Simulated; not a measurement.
# Surface bands of Fe(110), 11 layers

Which states of Fe(110), 11 layers live at the surface?

Program: an electronic-structure code. Level of theory: plane-wave DFT, PBE, built-in PAW, in the first sound run; inputs show where later runs differ. Results are calculated unless marked as measured.

The experiments to compare with:

“Anisotropic work function of elemental crystals” (2019, arxiv:1902.07811) quotes from earlier work for Fe (clean (110) face, a compiled value): work function (clean (110) face, a compiled value) 5.12 eV.

### Step 1. The structure

The cell holds 11 atoms: 11 Fe. Cell: a = 2.485 Å, b = 2.485 Å, c = 38.294 Å, α = 90.0°, β = 90.0°, γ = 70.5°. Vacuum lies along c.

### Step 2. Relaxation

The structure is relaxed first, because levels and dipoles at a surface follow the positions of the outer atoms.

input.yaml reads:

```yaml
crystal:
  lattice:
    - [2.029396462, -1.435, 0.0]
    - [2.029396462, 1.435, 0.0]
    - [0.0, 0.0, 38.2939646201]
  atoms:
    - { symbol: Fe, position: [0.0, 0.0, 0.2350239807], spin: 2.5 }
    - { symbol: Fe, position: [0.5, 0.5, 0.2880191845], spin: 2.5 }
    - { symbol: Fe, position: [0.0, 0.0, 0.3410143884], spin: 2.5 }
    - { symbol: Fe, position: [0.5, 0.5, 0.3940095923], spin: 2.5 }
    - { symbol: Fe, position: [0.0, 0.0, 0.4470047961], spin: 2.5 }
    - { symbol: Fe, position: [0.5, 0.5, 0.5], spin: 2.5 }
    - { symbol: Fe, position: [0.0, 0.0, 0.5529952039], spin: 2.5 }
    - { symbol: Fe, position: [0.5, 0.5, 0.6059904077], spin: 2.5 }
    - { symbol: Fe, position: [0.0, 0.0, 0.6589856116], spin: 2.5 }
    - { symbol: Fe, position: [0.5, 0.5, 0.7119808155], spin: 2.5 }
    - { symbol: Fe, position: [0.0, 0.0, 0.7649760193], spin: 2.5 }
magnetization:
  spin_polarized: true
kpoints:
  mp_grid: { grid: [16, 16, 1] }
hamiltonian:
  xc: pbe
scf:
  occupations: { method: fermi_dirac, width: 0.1 }
  convergence: { dr2_threshold: 1.0e-08 }
efield:
  axis: 3
  dipole_correction: true
  ramp_position: 0.97
  ramp_width: 0.06
relax:
  f_tol: 0.01
  max_steps: 60
  constraints: [{ sites: [3, 4, 5, 6, 7] }]
output:
  write_potential: true
  write_density: true
  volumetric_format: npy
```

Run with:

```
$ dft run input.yaml --threads 4 --pin off --max-ram 6144MiB --backend cpu --events-out ev --progress --plain --runs-dir out
```

Numbers of over 12 decimals in the logs are rounded to 6 here.

The program printed:

```text
Engine: dft, aarch64-unknown-linux-gnu
Pseudopotentials: kind: paw
Pseudopotential: Fe, paw, valence charge 16, recommended cutoff 420 eV (normal), Fe.paw
Functional definition: PBE
  parameter kappa = 0.804
  parameter beta = 0.066725
  exchange = pbe_x(kappa = kappa, mu = beta*pi^2/3)
  correlation = pbe_c(beta = beta)
Crystal: 11 atoms, lattice volume = 223.038 Å³
Basis set: ecut = 420 eV, 4345 PW (Γ), exchange–correlation on 36×36×512 points (8 copies of the dense FFT grid, shifted against one another)
Bands: 123, of which v1, the nominal top of the filled ones, is band 88 counted from 1 (87 counted from 0)
Symmetry: 4 space group operations
k-points: 73 of 256
Non-local potential: Fe, projectors of the file, l = 0: 3, l = 1: 2, l = 2: 3, l = 3: 1
PAW form: soft (Blöchl's): semilocal exchange-correlation on the pseudo side does not see the compensation charge
PAW one-centre angular grid: Fe, 590 points (default); XC on 64 Gauss nodes
Initial density: superposition of atomic densities (neutral atoms: chi_scale 0, normalization atom)
Starting moments: Σ|m| = 27.5 μB on 11 of 11 sites
Initial wavefunctions: pseudopotential atomic-orbital guess
Functional: x = pbe(κ = 0.804, μ = 0.219515), c = pbe(β = 0.066725)
SCF iter   1: F=—  HF=-49282.480019 eV  |F-HF|=—  |Δ(HF+E_count)|=         —  Δρ=5.71e-2 (↑2.97e-2 ↓5.71e-2)  dr2=3.38e1  dr2_m=1.00e0  M=25.652 μB ∫|m|=26.027 μB  β_m=1.00  ethr=3.10e-3  p=-0.000 e·Å  D=-2.04e-13 V/Å  ΔV_dip=0.00 eV  dr2_dipole=9.06e-9  V_vac-E_F(+/−)=7.90/7.90 eV  ⟨swp⟩=7.4  Hψ=77096  notcnv=0  defer=686
Mixer restart at iter 1: flushing history
efield: sawtooth ramp at fractional position 0.9700 (set: `efield.ramp_position`, or a place that a band, a saddle search or an elastic batch's reference lends), width 0.0600; the density the first Hamiltonian is built on has a dipole p = -0.000 e·Å; the dipole correction subtracts the counter field D = -2.04e-13 V/Å, which shifts the + side's vacuum level by +0.00 eV against the − side's; the planar-averaged density in the ramp window peaks in size at 1.6e-5 e/Å³
preconditioner: auto → LDOS  [metal: Δε(μ)=0.001 eV  Ē_g=7.153 eV  σ=0.100 eV  W_gap=0.00  n_scr=30 (ndim 8)  ℏωp=23.3 eV  f_vac=0.386  D(μ)=11.97/eV (n_scr^D=122)]
spin=Collinear: LDOS preconditioning applied to the charge; magnetization (m = ρ↑ − ρ↓) channel mixes plain (no charge-response kernel on spin).
SCF iter   2: F=—  HF=-49278.230711 eV  |F-HF|=—  |Δ(HF+E_count)|=    4.25e0  Δρ=1.50e-2 (↑1.50e-2 ↓1.13e-2)  dr2=3.31e0  dr2_m=2.17e-1  M=25.619 μB ∫|m|=26.635 μB  β_m=0.32  ethr=3.10e-3  p=0.000 e·Å  D=1.07e-6 V/Å  ΔV_dip=-0.00 eV  dr2_dipole=7.46e-9  V_vac-E_F(+/−)=6.53/6.53 eV  ⟨swp⟩=3.2  Hψ=36389  notcnv=0  defer=1556
density mixer auto → msr1: a metal under ldos (density of states about μ 2.90 of a free-electron gas's, 30 screened modes)
SCF iter   3: F=—  HF=-49280.767915 eV  |F-HF|=—  |Δ(HF+E_count)|=    2.54e0  Δρ=7.60e-3 (↑7.60e-3 ↓5.73e-3)  dr2=3.44e-1  dr2_m=5.65e-2  M=25.425 μB ∫|m|=26.634 μB  β_m=0.44  ethr=1.88e-3  p=-0.000 e·Å  D=-2.14e-6 V/Å  ΔV_dip=0.00 eV  dr2_dipole=1.15e-9  V_vac-E_F(+/−)=5.79/5.79 eV  ⟨swp⟩=2.8  Hψ=25115  notcnv=0  defer=1582
SCF iter   4: F=—  HF=-49282.954953 eV  |F-HF|=—  |Δ(HF+E_count)|=    2.19e0  Δρ=5.33e-3 (↑5.33e-3 ↓2.65e-3)  dr2=2.76e-1  dr2_m=1.58e-2  M=25.400 μB ∫|m|=26.728 μB  β_m=0.60  ethr=1.96e-4  p=-0.000 e·Å  D=-3.27e-6 V/Å  ΔV_dip=0.00 eV  dr2_dipole=8.90e-9  V_vac-E_F(+/−)=5.09/5.09 eV  ⟨swp⟩=3.4  Hψ=38723  notcnv=0  defer=1638
SCF iter   5: F=—  HF=-49283.533601 eV  |F-HF|=—  |Δ(HF+E_count)|=         —  Δρ=8.15e-3 (↑8.15e-3 ↓3.93e-3)  dr2=1.08e-1  dr2_m=6.58e-2  M=25.752 μB ∫|m|=27.041 μB  β_m=0.60  ethr=1.57e-4  p=-0.000 e·Å  D=-5.57e-7 V/Å  ΔV_dip=0.00 eV  dr2_dipole=7.91e-8  V_vac-E_F(+/−)=4.96/4.96 eV  ⟨swp⟩=2.1  Hψ=27419  notcnv=0  defer=1644
SCF iter   6: F=—  HF=-49283.612132 eV  |F-HF|=—  |Δ(HF+E_count)|=   7.85e-2  Δρ=2.43e-3 (↑1.13e-3 ↓2.43e-3)  dr2=2.23e-2  dr2_m=2.33e-3  M=25.703 μB ∫|m|=26.999 μB  β_m=0.61  ethr=6.16e-5  p=0.000 e·Å  D=8.65e-9 V/Å  ΔV_dip=-0.00 eV  dr2_dipole=2.40e-8  V_vac-E_F(+/−)=4.81/4.81 eV  ⟨swp⟩=2.1  Hψ=33313  notcnv=0  defer=1667
SCF iter   7: F=—  HF=-49283.613700 eV  |F-HF|=—  |Δ(HF+E_count)|=   1.57e-3  Δρ=2.61e-3 (↑2.61e-3 ↓6.27e-4)  dr2=1.84e-2  dr2_m=4.52e-3  M=25.742 μB ∫|m|=27.063 μB  β_m=0.51  ethr=1.27e-5  p=-0.000 e·Å  D=-3.59e-7 V/Å  ΔV_dip=0.00 eV  dr2_dipole=1.86e-8  V_vac-E_F(+/−)=4.79/4.79 eV  ⟨swp⟩=2.9  Hψ=35720  notcnv=0  defer=1654
SCF iter   8: F=—  HF=-49283.610086 eV  |F-HF|=—  |Δ(HF+E_count)|=   3.61e-3  Δρ=3.63e-4 (↑3.63e-4 ↓2.51e-4)  dr2=1.58e-4  dr2_m=1.51e-4  M=25.713 μB ∫|m|=27.043 μB  β_m=0.53  ethr=1.05e-5  p=-0.000 e·Å  D=-5.96e-7 V/Å  ΔV_dip=0.00 eV  dr2_dipole=3.65e-11  V_vac-E_F(+/−)=4.75/4.75 eV  ⟨swp⟩=2.0  Hψ=25010  notcnv=0  defer=1652
SCF iter   9: F=—  HF=-49283.610186 eV  |F-HF|=—  |Δ(HF+E_count)|=   9.94e-5  Δρ=2.20e-4 (↑2.20e-4 ↓1.20e-4)  dr2=8.46e-5  dr2_m=3.50e-5  M=25.713 μB ∫|m|=27.043 μB  β_m=0.58  ethr=8.95e-8  p=-0.000 e·Å  D=-4.34e-7 V/Å  ΔV_dip=0.00 eV  dr2_dipole=3.79e-11  V_vac-E_F(+/−)=4.74/4.74 eV  ⟨swp⟩=3.0  Hψ=36331  notcnv=0  defer=1652
SCF iter  10: F=—  HF=-49283.610386 eV  |F-HF|=—  |Δ(HF+E_count)|=   2.00e-4  Δρ=9.07e-5 (↑9.07e-5 ↓6.18e-5)  dr2=4.61e-5  dr2_m=4.05e-6  M=25.716 μB ∫|m|=27.044 μB  β_m=0.60  ethr=4.81e-8  p=-0.000 e·Å  D=-2.34e-7 V/Å  ΔV_dip=0.00 eV  dr2_dipole=1.29e-11  V_vac-E_F(+/−)=4.74/4.74 eV  ⟨swp⟩=2.1  Hψ=28608  notcnv=0  defer=1653
SCF iter  11: F=—  HF=-49283.610407 eV  |F-HF|=—  |Δ(HF+E_count)|=   2.12e-5  Δρ=2.67e-5 (↑2.67e-5 ↓2.32e-5)  dr2=4.83e-6  dr2_m=3.14e-7  M=25.717 μB ∫|m|=27.045 μB  β_m=0.61  ethr=2.62e-8  p=-0.000 e·Å  D=-9.98e-8 V/Å  ΔV_dip=0.00 eV  dr2_dipole=4.43e-14  V_vac-E_F(+/−)=4.74/4.74 eV  ⟨swp⟩=2.3  Hψ=26664  notcnv=0  defer=1653
SCF iter  12: F=—  HF=-49283.610408 eV  |F-HF|=—  |Δ(HF+E_count)|=   5.71e-7  Δρ=1.76e-5 (↑1.76e-5 ↓9.15e-6)  dr2=2.08e-6  dr2_m=2.04e-7  M=25.718 μB ∫|m|=27.046 μB  β_m=0.61  ethr=2.75e-9  p=-0.000 e·Å  D=-4.44e-8 V/Å  ΔV_dip=0.00 eV  dr2_dipole=3.96e-13  V_vac-E_F(+/−)=4.74/4.74 eV  ⟨swp⟩=2.7  Hψ=28328  notcnv=0  defer=1653
SCF iter  13: F=—  HF=-49283.610408 eV  |F-HF|=—  |Δ(HF+E_count)|=   9.47e-8  Δρ=6.12e-6 (↑4.78e-6 ↓6.12e-6)  dr2=1.53e-7  dr2_m=3.41e-8  M=25.718 μB ∫|m|=27.046 μB  β_m=0.75  ethr=1.18e-9  p=-0.000 e·Å  D=-4.40e-8 V/Å  ΔV_dip=0.00 eV  dr2_dipole=4.07e-13  V_vac-E_F(+/−)=4.74/4.74 eV  ⟨swp⟩=2.2  Hψ=23672  notcnv=0  defer=1653
[...]
SCF iter   6: F=—  HF=-49283.649369 eV  |F-HF|=—  |Δ(HF+E_count)|=   1.26e-4  Δρ=2.63e-4 (↑2.63e-4 ↓1.28e-4)  dr2=3.79e-4  dr2_m=2.09e-5  M=25.346 μB ∫|m|=26.622 μB  β_m=0.50  ethr=5.00e-7  p=0.000 e·Å  D=3.11e-7 V/Å  ΔV_dip=-0.00 eV  dr2_dipole=1.08e-10  V_vac-E_F(+/−)=4.71/4.71 eV  ⟨swp⟩=2.0  Hψ=24850  notcnv=0  defer=1638
SCF iter   7: F=—  HF=-49283.649309 eV  |F-HF|=—  |Δ(HF+E_count)|=   6.02e-5  Δρ=4.74e-5 (↑3.77e-5 ↓4.74e-5)  dr2=1.57e-5  dr2_m=2.36e-6  M=25.340 μB ∫|m|=26.617 μB  β_m=0.59  ethr=2.15e-7  p=0.000 e·Å  D=1.94e-7 V/Å  ΔV_dip=-0.00 eV  dr2_dipole=1.45e-11  V_vac-E_F(+/−)=4.71/4.71 eV  ⟨swp⟩=2.1  Hψ=24040  notcnv=0  defer=1638
SCF iter   8: F=—  HF=-49283.649312 eV  |F-HF|=—  |Δ(HF+E_count)|=   3.48e-6  Δρ=3.13e-5 (↑3.13e-5 ↓2.11e-5)  dr2=1.12e-5  dr2_m=1.07e-6  M=25.338 μB ∫|m|=26.615 μB  β_m=0.68  ethr=8.90e-9  p=0.000 e·Å  D=1.04e-7 V/Å  ΔV_dip=-0.00 eV  dr2_dipole=9.11e-14  V_vac-E_F(+/−)=4.71/4.71 eV  ⟨swp⟩=2.1  Hψ=27424  notcnv=0  defer=1638
SCF iter   9: F=—  HF=-49283.649314 eV  |F-HF|=—  |Δ(HF+E_count)|=   1.99e-6  Δρ=3.89e-5 (↑3.89e-5 ↓1.50e-5)  dr2=6.13e-6  dr2_m=6.51e-7  M=25.336 μB ∫|m|=26.613 μB  β_m=0.56  ethr=6.34e-9  p=0.000 e·Å  D=2.34e-8 V/Å  ΔV_dip=-0.00 eV  dr2_dipole=1.11e-11  V_vac-E_F(+/−)=4.72/4.72 eV  ⟨swp⟩=2.0  Hψ=24360  notcnv=0  defer=1640
SCF iter  10: F=—  HF=-49283.649314 eV  |F-HF|=—  |Δ(HF+E_count)|=   2.59e-7  Δρ=1.28e-5 (↑1.28e-5 ↓6.20e-6)  dr2=7.10e-7  dr2_m=9.75e-8  M=25.337 μB ∫|m|=26.613 μB  β_m=0.52  ethr=3.48e-9  p=0.000 e·Å  D=8.11e-9 V/Å  ΔV_dip=-0.00 eV  dr2_dipole=3.26e-12  V_vac-E_F(+/−)=4.72/4.72 eV  ⟨swp⟩=2.1  Hψ=23998  notcnv=0  defer=1639
SCF iter  11: F=—  HF=-49283.649314 eV  |F-HF|=—  |Δ(HF+E_count)|=   1.88e-8  Δρ=5.23e-6 (↑5.23e-6 ↓3.35e-6)  dr2=9.85e-8  dr2_m=1.39e-8  M=25.337 μB ∫|m|=26.613 μB  β_m=0.45  ethr=4.03e-10  p=-0.000 e·Å  D=-3.63e-9 V/Å  ΔV_dip=0.00 eV  dr2_dipole=1.55e-13  V_vac-E_F(+/−)=4.72/4.72 eV  ⟨swp⟩=3.3  Hψ=32573  notcnv=0  defer=1640
SCF iter  12: F=—  HF=-49283.649314 eV  |F-HF|=—  |Δ(HF+E_count)|=   2.26e-8  Δρ=1.67e-6 (↑1.67e-6 ↓1.43e-6)  dr2=5.84e-9  dr2_m=3.13e-9  M=25.337 μB ∫|m|=26.613 μB  β_m=0.61  ethr=5.60e-11  p=-0.000 e·Å  D=-6.23e-9 V/Å  ΔV_dip=0.00 eV  dr2_dipole=1.85e-14  V_vac-E_F(+/−)=4.72/4.72 eV  ⟨swp⟩=2.6  Hψ=28600  notcnv=0  defer=1640
SCF iter  13: F=-49283.649314 eV  HF=-49283.649314 eV  |F-HF|=1.30e-9  |Δ(HF+E_count)|=   1.72e-8  Δρ=1.03e-6 (↑8.32e-7 ↓1.03e-6)  dr2=9.70e-9  dr2_m=4.27e-10  M=25.337 μB ∫|m|=26.614 μB  ethr=3.32e-12  p=-0.000 e·Å  D=-7.87e-10 V/Å  ΔV_dip=0.00 eV  dr2_dipole=1.95e-13  V_vac-E_F(+/−)=4.72/4.72 eV  ⟨swp⟩=6.5  Hψ=105247  notcnv=0
SCF 3 converged in 13 iterations: F = -49283.649314 eV  dr2 = 9.70e-9
relax step   3: F+E_penalty+E_count = -49283.64931376 eV  Δ(F+E_penalty+E_count) = -1.233e-2 eV  max|allowed force component| = 9.559e-3 eV/Å  Δτ_max = 0.0924 Å  (13 SCF iters, accepted)
NSCF: frozen V_eff on 73 k-points
the band table was solved once a step of the walk had ended and its energy, with any forces and stress, was formed, with the checks that follow a solve (92930 applications of the Hamiltonian). They found nothing against the state; the energy, forces and stress were not computed again (output.eigenvalues in the input reference)
solved again in the potential of the output density, not every published eigenvalue holds within its bar: in spin ↑, 41 eigenvalues moved, the lowest at band 113; the one that moved furthest (k=0, band 113), published at 13.684 eV, moved by -0.0048 eV, against a bar of 0.0032 eV; in spin ↓, 50 eigenvalues moved, the lowest at band 112; the one that moved furthest (k=0, band 113), published at 13.778 eV, moved by -0.0 [...]
WARN: The output density's exchange-correlation potential varies sharply where the density is thin. Do not read a vacuum level from v_tot or v_xc, or from such a field of the output density. On a cell that repeats whose density bears no net charge and no dipole along the vacuum's axis use v_es (v_loc + v_h of the components); under efield.dipole_correction with no amplitude use v_es + v_field, which holds any externa [...]
SCF converged after 13 iterations
Magnetization: 25.3366 μB (100.6683 up, 75.3317 down)
Absolute magnetization: 26.6144 μB (∫|ρ↑−ρ↓|, with the PAW one-centre terms)
Spin contamination: 0.4608 ħ² per cell (⟨S²⟩ above its minimum at these occupations)
Per-site moments (μB) at R_I (Å): [(2.600987, 1.004811), (2.326332, 1.004811), (2.220245, 1.005164), (2.240962, 1.005164), (2.299792, 1.025266), (2.303708, 1.025266), (2.299792, 1.025266), (2.240962, 1.005164), (2.220245, 1.005164), (2.326331, 1.004811), (2.600987, 1.004811)]
Free energy (F): -49283.649314 eV
Harris-Foulkes:  -49283.649314 eV  (|F-HF|=1.30e-9)
Internal energy: -49283.261917 eV  (E = F + TS)
E sigma→0 (E₀):  -49283.455616 eV
Entropy (-TS):   -0.387397 eV (-35.218 meV/atom)
Fermi energy:    8.403599 eV
Dipole field:    D = -0.000001 V/Å  (p = -0.000001 e·Å, saw-weighted, corrected)
Work function:   Φ+ = 4.7205 eV   Φ− = 4.7205 eV
Levels:          The Fermi level and band energies are counted from a zero that moves with the ramp; work functions are not
--- Per-component energies (eV) ---
  E_band       = -4099.339112
  E_kinetic    = 3844.136348
  E_local      = -580571.708400  (includes V_loc(G=0)·N_el)
  E_nonlocal   = 2414.603756
  E_hartree    = 287586.690660
  E_xc         = -1290.612459
  E_vxc        = -1661.418894  (∫ρ·V_xc dr)
  E_paw        = -15035.950035  (= ΣΔE_a)
  E_vpaw       = -3298.354405  (= ΣTr[D̂ρ^β])
  E_aug_tail   = 0.008661  (compensation charges beyond the density's cutoff)
  E_efield     = 0.000000  (sawtooth field / dipole correction)
  E_vefield    = 0.000000  (∫n·V_field dr)
  E_ewald      = 253769.569553
  E_smearing   = -0.387397  (= −TS)
  E_closure    = -0.000000  (closes the sum)
  Σ components = -49283.649314   (vs F -49283.649314, Δ=0.00e0)
--- Forces (eV/Å), atoms counted from 1 ---
  atom   1  Fe     0.00000000     0.00000000    -0.00864114
  atom   2  Fe     0.00000000     0.00000000     0.00238637
  atom   3  Fe     0.00000000     0.00000000    -0.00955881
  atom   4  Fe     0.00000000     0.00000000     0.25817328
  atom   5  Fe     0.00000000     0.00000000    -0.00496855
  atom   6  Fe     0.00000000     0.00000000     0.00000018
  atom   7  Fe     0.00000000     0.00000000     0.00496824
  atom   8  Fe     0.00000000     0.00000000    -0.25817275
  atom   9  Fe     0.00000000     0.00000000     0.00955843
  atom  10  Fe     0.00000000     0.00000000    -0.00238660
  atom  11  Fe     0.00000000     0.00000000     0.00864140
  max |Σ_I F_I| component: 5.16e-8 eV/Å
--- Band table (eV; the first three rows and the last of 146) ---
  k-point 0 ↑: bands = [... 84 lower, 7.2130, 7.2489, 7.2489, 7.2615, 7.2748, 7.2852, 7.3050, 7.3080, ... 31 higher]
  k-point 1 ↑: bands = [... 84 lower, 7.1349, 7.1616, 7.1896, 7.2197, 7.2457, 7.2652, 7.2695, 7.2857, ... 31 higher]
  k-point 2 ↑: bands = [... 84 lower, 7.0458, 7.0958, 7.1333, 7.1334, 7.1761, 7.2324, 7.2365, 7.2736, ... 31 higher]
  k-point 72 ↓: bands = [... 84 lower, 10.2158, 10.4671, 10.4967, 10.6663, 10.6764, 10.6947, 10.7000, 10.7662, ... 31 higher]
--- Relaxed structure (3 steps of the walk, 3 accepted, 0 SCFs on fresh bases) ---
  F+E_penalty+E_count = -49283.64931376 eV   max|allowed force component| = 9.559e-3 eV/Å
  atoms:
    - { symbol: Fe, position: [0.0, 0.0, 0.239243] }
    - { symbol: Fe, position: [0.5, 0.5, 0.290645] }
    - { symbol: Fe, position: [0.0, 0.0, 0.342581] }
    - { symbol: Fe, position: [0.5, 0.5, 0.3940095923] }
    - { symbol: Fe, position: [0.0, 0.0, 0.447005] }
    - { symbol: Fe, position: [0.5, 0.5, 0.5] }
    - { symbol: Fe, position: [0.0, 0.0, 0.5529952039] }
    - { symbol: Fe, position: [0.5, 0.5, 0.6059904077] }
    - { symbol: Fe, position: [0.0, 0.0, 0.657419] }
    - { symbol: Fe, position: [0.5, 0.5, 0.709355] }
    - { symbol: Fe, position: [0.0, 0.0, 0.760757] }
```

It took 12 min on 4 threads of Arm Neoverse V1, shared host; peak memory 2.8 GiB.

Relaxation path:

```tsv
step	energy less that of the first step (eV)	largest force component (eV/Å)
1	0.0000	0.2602
2	-0.0266	0.1521
3	-0.0389	0.0096
```

Forces are held to the 4 operations that the run works with; a distortion that breaks them can't arise in this run.

The atoms that moved most (Å):

```tsv
atom	dx	dy	dz	length
Fe1	0.000	0.000	0.162	0.162
Fe11	0.000	0.000	-0.162	0.162
Fe2	0.000	0.000	0.101	0.101
Fe10	0.000	0.000	-0.101	0.101
Fe3	0.000	0.000	0.060	0.060
Fe9	0.000	0.000	-0.060	0.060
```

Numbers from this step:

| Quantity | Value |
| --- | --- |
| energy at zero smearing | -49283.4556 eV |
| total moment | 25.34 μB |
| work function, upper face | 4.721 eV |

Site moment by atom:

```tsv
atom	site moment (μB)
Fe1	2.60
Fe2	2.33
Fe3	2.22
Fe4	2.24
Fe5	2.30
Fe6	2.30
Fe7	2.30
Fe8	2.24
Fe9	2.22
Fe10	2.33
Fe11	2.60
```

The relaxation took 3 steps and lowered the energy by 0.039 eV; the largest force on the free atoms ends at 0.0096 eV/Å.

The work function of the upper face is 4.72 eV.

(Part 1 of 3 ends here.)

[Logs are printed without paths, hosts, clocks, repeated set-up lines and the standing remarks that a program may print on its own settings, such as how far it seeks lower states.]

[Hosts, paths, dates, database ids (printed as entryN), source tags and the programs' standing remarks are cut or masked in the printed files.]

[Maps of the electrostatic potential energy from the program leave out the sawtooth potential of an applied field or a dipole correction, so their vacuum need not be flat; planar profiles and work functions include it.]
